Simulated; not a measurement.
# Formation energy and levels of the interstitial F_i (void) in In2O3 (R-3c)

Aim: at which Fermi levels does F_i (void) in In2O3 (R-3c) change its charge? The model is a cell of 80 host atoms with 1 F put in.

Method: place-levels on r2SCAN runs: charge-transition levels and formation energies with image-charge correction and potential alignment at the atomic sites; PAW set soft_1.

**Measured values to reproduce.**

For In2O3, rhombohedral (corundum-type), from the matched diffraction card and hexagonal indexing (hydrothermally grown microspheres, annealed at 400 C), “Fabrication and performance enhancement of an In2O3/BiVO4 heterojunction for N-butanol gas sensing applications” (2024, pmc:11650617) gives, by UV-visible absorption, Tauc-type extrapolation: band gap (optical gap from linear extrapolation of the absorption edge) 3.08 eV [Tauc-type extrapolation of powder absorption edge; transition type (direct or indirect) …].

Report form: the programs' logs are mostly left out.

## Step 1: The starting structure

The cell holds 81 atoms: 32 In, 48 O and 1 F. Cell: a = 11.607 Å, b = 11.607 Å, c = 11.607 Å, α = 56.7°, β = 56.7°, γ = 56.7°. It derives from In2O3 (space group R-3c). Nearest the centre at fractional (0.267, 0.221, 0.262): F81 at 0.00 Å, O8 at 2.10 Å, O7 at 2.10 Å, In1 at 2.10 Å, In3 at 2.10 Å, O6 at 2.31 Å, O10 at 2.31 Å, O9 at 2.50 Å.

The host's dielectric constants go in as inputs: (5.22, 5.22, 4.98) for the electrons alone, (12.14, 12.14, 15.15) with the ions, computed on the host (DFPT, PBEsol, on the r2SCAN cell), and a cell off the functional's own equilibrium shifts the ionic part.

The cell's shortest repeat is 11.0 Å.

## Step 2: The runs of each charge state

Levels follow from differences of total energies between charge states, each relaxed by itself.

Each atom starts 0.05 Å or so off its site in a random direction. Forces are taken at one point at (¼, ¼, ¼). The cell holds 1 electron more than the neutral one, with a uniform background that keeps it neutral on the whole.

The sampling was tested on the host first: at the k-points planned (1x1x1 shifted 0.25 0.25 0.25) its energy lies 0.006 eV an atom from the dense-mesh value, under the bound of 0.02 eV set for this test; that bounds the host's error, not the defect's.

One state's input; the others differ in charge, spin, start and seed, and in occupations where the table says so.

File qm1.relax/input.yaml:

```yaml
crystal:
  lattice:
    - [5.50869548, 3.18044685, 9.70899349]
    - [-5.50869548, 3.18044685, 9.70899349]
    - [0.0, -6.36089361, 9.70899352]
  atoms:
    - { symbol: In, position: [0.32146711, 0.32146711, 0.32146711] }
    - { symbol: In, position: [0.42853289, 0.42853289, 0.42853289] }
    - { symbol: In, position: [0.17853289, 0.17853289, 0.17853289] }
[... 1 atom line left out ...]
    - { symbol: O, position: [0.02329444, 0.375, 0.22670556] }
    - { symbol: O, position: [0.375, 0.22670556, 0.02329444] }
    - { symbol: O, position: [0.22670556, 0.02329444, 0.375] }
    - { symbol: O, position: [0.47670556, 0.125, 0.27329444] }
    - { symbol: O, position: [0.27329444, 0.47670556, 0.125] }
    - { symbol: O, position: [0.125, 0.27329444, 0.47670556] }
[... 1 atom line left out ...]
    - { symbol: In, position: [0.42853289, 0.42853289, 0.92853289] }
[... 1 atom line left out ...]
    - { symbol: In, position: [0.07146711, 0.07146711, 0.57146711] }
[... 7 atom lines left out ...]
    - { symbol: In, position: [0.42853289, 0.92853289, 0.42853289] }
[... 1 atom line left out ...]
    - { symbol: In, position: [0.07146711, 0.57146711, 0.07146711] }
[... 4 atom lines left out ...]
    - { symbol: O, position: [0.27329444, 0.97670556, 0.125] }
[... 9 atom lines left out ...]
    - { symbol: O, position: [0.27329444, 0.97670556, 0.625] }
[... 2 atom lines left out ...]
    - { symbol: In, position: [0.92853289, 0.42853289, 0.42853289] }
[... 1 atom line left out ...]
    - { symbol: In, position: [0.57146711, 0.07146711, 0.07146711] }
[... 11 atom lines left out ...]
    - { symbol: O, position: [0.875, 0.22670556, 0.52329444] }
[... 3 atom lines left out ...]
    - { symbol: O, position: [0.625, 0.27329444, 0.97670556] }
[... 4 atom lines left out ...]
    - { symbol: O, position: [0.52329444, 0.875, 0.22670556] }
[... 15 atom lines left out ...]
    - { symbol: F, position: [0.266581, 0.22134, 0.262079] }
  host:
    repeats: [2, 2, 2]
    atoms:
      - { symbol: In, position: [0.64293421, 0.64293421, 0.64293421] }
      - { symbol: In, position: [0.85706579, 0.85706579, 0.85706579] }
      # ... 8 more atoms of the perfect host
total_charge: -1
basis:
  ecutwfc: 500
  xc_grid: 2
hamiltonian:
  xc: r2scan
  pseudopotentials: { kind: paw, paw: { folder: soft_1 } }
kpoints:
  mp_grid: { grid: [1, 1, 1], shift: [0.25, 0.25, 0.25] }
scf:
  occupations: { method: fixed }
  max_iter: 80
output:
  forces: true
  charged_corrections:
    epsilon: [5.22, 5.22, 4.98]
    static_epsilon: [12.14, 12.14, 15.15]
    defect_position: [0.266581, 0.22134, 0.262079]
relax:
  f_tol: 0.02
  max_steps: 80
  random_displacement: { amplitude: 0.05, seed: 9487 }
checkpoint:
  write: "../qm1.relax.run"
  compress: false
  write_wavefunctions: true
  write_every: 100000
```

Started as:

```bash
$ dft run input.yaml --threads 4 --pin off --max-ram 15073MiB --backend cpu --events-out ev --progress --plain --runs-dir out
```

The relaxed structure is kept and the sampling changed to a 2×2×2 shifted mesh.

The run of this state that the levels use, under r2SCAN:

File qm1.point/input.yaml:

```yaml
crystal:
  checkpoint: "../qm1.relax.run"
  host: checkpoint
total_charge: -1
basis:
  ecutwfc: 500
  xc_grid: 2
hamiltonian:
  xc: r2scan
  pseudopotentials: { kind: paw, paw: { folder: soft_1 } }
kpoints:
  mp_grid: { grid: [2, 2, 2], shift: [0.5, 0.5, 0.5] }
scf:
  occupations: { method: fermi_dirac, width: 0.01 }
  max_iter: 80
output:
  forces: true
  eigenvalues: true
  charged_corrections:
    epsilon: [5.22, 5.22, 4.98]
    static_epsilon: [12.14, 12.14, 15.15]
    defect_position: [0.266581, 0.22134, 0.262079]
  eigenstates: { localisation: true }
  populations: true
  band_densities: [{ bands: [v1, v1] }, { bands: [c1, c1] }]
  write_density: true
  write_potential: true
  volumetric_format: npy
  elf: true
checkpoint:
  read: "../qm1.relax.run"
  write: "../qm1.point.run"
  compress: false
  write_wavefunctions: false
  write_every: 100000
```

Relaxations under r2SCAN at one point at (¼, ¼, ¼); times on 4 threads of Arm Neoverse V2, shared host:

```tsv
charge	moment (μB)	occupations	outcome	steps	largest displacement against the far atoms (Å)	time
−1	0	fixed	converged	5	0.27	4.3 min
0	1	fixed	converged	15	0.91	23 min
```

Single points under r2SCAN at a 2×2×2 shifted mesh; times on 4 threads of Arm Neoverse V2, shared host:

```tsv
charge	moment (μB)	occupations	outcome	time
−1	0	fermi-dirac	converged	3.8 min
0	1	fermi-dirac	converged	10 min
```

Distances (Å) from F81 to the nearest atoms after relaxation with r2SCAN:

```tsv
charge	moment (μB)	1.	2.	3.	4.	5.	6.
−1	0	In 2.06	In 2.06	O 2.48	O 2.48	O 2.49	O 2.49
0	1	O 2.11	In 2.16	In 2.35	O 2.37	In 2.53	O 2.54
```

## Step 3: Levels against the band edges, r2SCAN

A charged cell interacts with its images and the background, and its potential has another zero than the host's. place-levels removes the first by a point-charge model, screened by the static dielectric constant since the ions have relaxed around the charge, and the second by comparing potentials at atoms far from the defect.

The host is a run of the defect-free crystal in the same cutoffs, grids and k-points, so that basis and sampling errors cancel in part in the differences. The host is run in a cell of 10 atoms on a matching mesh. Its band edges are searched through the zone by a band path, so the gap is smaller than, or equal to, that on the mesh. Chemical potentials are energies per atom of F (F2 molecule), run with the same functional and cutoff.

File levels.point.yaml:

```yaml
host:
  run: host.point.run
states: [qm1.point.run, q0_M1.point.run]
geometry_from:
  qm1.point.run: qm1.relax.run
  q0_M1.point.run: q0_M1.relax.run
  host.point.run: host.relax.run
chemical_potentials:
  F:
    energy: -806.862156
    dataset: "<sha256 of the dataset>"
epsilon: [5.22, 5.22, 4.98]
static_epsilon: [12.14, 12.14, 15.15]
vertical:
  - { from: qm1.point.run, to: qm1.point_neutral.run }
```

Started as:

```bash
$ dft place-levels levels.point.yaml -- --threads 4 --pin off --max-ram 15073MiB
```

It took 0.22 s on 4 threads of Arm Neoverse V2, shared host.

Levels between the charges placed, in eV above the valence top:

```tsv
	gap (eV)	(0/−1)
r2SCAN	1.80	0.74
```

Corrections by state:

```tsv
charge	moment (μB)	image terms and alignment (eV)	band filling (eV)	ε used	over the lowest of its charge, as the program ranks them, band filling apart (eV)
0	1.0	0.000	-	-	0.000
−1	0.0	0.069	-	principal values (12.14, 12.14, 15.15)	0.000
```

The charged structures listed were also run neutral, and place-levels reads from each pair, by the potential or the spins, how wide the charge is by which they differ; that can be the carrier of either run.

```tsv
charge	rms radius (Å)	spread where it is widest against the cell (Å)	wide from (Å)	reading
−1	3.8	2.19	1.57	wide
```

The neutral runs of these pairs need not share the spin of the lowest neutral state, and very wide values only mean spread over the cell.

From the program's caveats on the states, each cut to its opening words:

- charge 0 (1 μB): the far atoms show a dipole or second moment of the defect's charge, for which the correction takes or leaves out 0.112 eV: further moments aren't read, and [...]
- charge 0 (1 μB): its displacements don't fall off away from the defect: farther atoms stand 0.023 Å off the host's places
- charge 0 (1 μB): flagged: stability check not made
- charge −1: it parts from the run at its places by a charge that spreads by about 2.2 Å along one vector (1.6 Å or more is wide), by its potential at epsilon [5.22, 5.22, [...]

The host's formation energy from the elements is -1.822 eV per atom; it sets how far the chemical potentials can move.

Limit set by the element alone; other compounds of these elements are not counted. Chemical potentials from the elements' reference states: In 0.00 eV, O -3.04 eV, F 0.00 eV. Formation energies (In-rich), with the Fermi level at the valence top and at the conduction bottom (gap 1.80 eV):

```tsv
charge	at valence top (eV)	at conduction bottom (eV)	correction included (eV)
0	0.21	0.21	0.00
−1	0.95	-0.85	0.07
```

Fermi level (eV), lowest formation energy (eV) and a bar from the least value:
```
     0.00       0.21 ##############################
     0.16       0.21 ##############################
     0.33       0.21 ##############################
     0.49       0.21 ##############################
     0.65       0.21 ##############################
     0.82       0.13 ############################
     0.98      -0.04 #######################
     1.15      -0.20 ##################
     1.31      -0.36 ##############
     1.47      -0.53 #########
     1.64      -0.69 #####
     1.80      -0.85
```

Limit set by the element alone; other compounds of these elements are not counted. Chemical potentials from the elements' reference states: O 0.00 eV, In -4.56 eV, F 0.00 eV. Formation energies (O-rich), with the Fermi level at the valence top and at the conduction bottom (gap 1.80 eV):

```tsv
charge	at valence top (eV)	at conduction bottom (eV)	correction included (eV)
0	0.21	0.21	0.00
−1	0.95	-0.85	0.07
```

Fermi level (eV), lowest formation energy (eV) and a bar from the least value:
```
     0.00       0.21 ##############################
     0.16       0.21 ##############################
     0.33       0.21 ##############################
     0.49       0.21 ##############################
     0.65       0.21 ##############################
     0.82       0.13 ############################
     0.98      -0.04 #######################
     1.15      -0.20 ##################
     1.31      -0.36 ##############
     1.47      -0.53 #########
     1.64      -0.69 #####
     1.80      -0.85
```

## Step 4: The same at the relaxations' own k-points

The relaxations' own energies give the levels at their sampling, for comparison.

File levels.relax_mesh.yaml:

```yaml
host:
  run: host.relax.run
states: [qm1.relax.run, q0_M1.relax.run]
chemical_potentials:
  F:
    energy: -806.862156
    dataset: "<sha256 of the dataset>"
```

Started as:

```bash
$ dft place-levels levels.relax_mesh.yaml -- --threads 4 --pin off --max-ram 15073MiB
```

Wall time 0.1 s (4 threads).

Levels between neighbouring charges, in eV above the valence top:

```tsv
	gap (eV)	(0/−1)
one point at (¼, ¼, ¼)	1.80	0.74
a 2×2×2 shifted mesh	1.80	0.74
```

Going from one point at (¼, ¼, ¼) to a 2×2×2 shifted mesh moves the levels that carry no band-filling term by up to 0.00 eV and formation energies against the elements by up to 0.02 eV.

## Step 5: Results

```json
{
 "gap of the host": "1.80 eV (r2SCAN)",
 "level (0/minus 1)": "0.74 eV above the valence top",
 "lowest of the charges placed, just above the valence top (0.02 eV)": "0",
 "lowest of the charges placed, just below the conduction bottom (0.02 eV)": "−1",
 "lowest formation energy at mid-gap of the charges run, In-rich": "0.05 eV",
 "lowest formation energy at mid-gap of the charges run, O-rich": "0.05 eV"
}
```

Of the charges placed (−1 and 0), the lowest changes at 0.74 eV (0/−1) above the valence top, in a gap of 1.80 eV. Charges above 0 and below −1 were not placed, so these runs say nothing of levels that involve them. States placed: 0 at 1 μB; −1 at 0 μB. Other spin states or structures, where not listed, weren't placed. At charge 0 the atom put in ends up to 0.9 Å from its starting place, so the name tells the start alone and the levels can join different sites. F is taken at its element; compounds, which aren't counted here, bound the chemical potentials and would shift these formation energies. Going from one point at (¼, ¼, ¼) to a 2×2×2 shifted mesh moves the levels that carry no band-filling term by up to 0.00 eV and formation energies against the elements by up to 0.02 eV. Limits: r2SCAN makes the gap too small and tends to spread out bound carriers; where a gas molecule sets a chemical potential or the host's formation energy, its binding is uncorrected; spin–orbit coupling, which can matter with heavy atoms, is left out.

Computed beside measured:

| quantity | measured | r2SCAN |
| --- | --- | --- |
| band gap (least gap of the host; the measured gap is an optical one, which needn't be the least gap) (eV) | 3.08 | 1.80 (-1.28 eV) |

Measured values from pmc:11650617 (2024).

Verdict: The band gap is off by -1.28 eV. Local and semilocal functionals usually give gaps below the measured ones. An optical gap can lie under the band gap by the exciton's binding. Spin-orbit coupling, left out here, can change the gap with such heavy elements. Zero-point and thermal motion shift the measured gap.

[Logs are printed without paths, hosts, clocks, repeated set-up lines and the standing remarks that a program may print on its own settings, such as how far it seeks lower states.]

[Hosts, paths, dates, database ids (printed as entryN), source tags and the programs' standing remarks are cut or masked in the printed files.]

[Where a table of states has a column of steps, it counts the stored structures, which are thinned; the runs took as many ionic steps or more.]

[A defect's name tells the site on which it was built; relaxed atoms can leave that site.]

[For some hosts the program warned that the k-mesh of the response run may be too coarse for force constants and the static dielectric constant; such warnings are not shown here.]
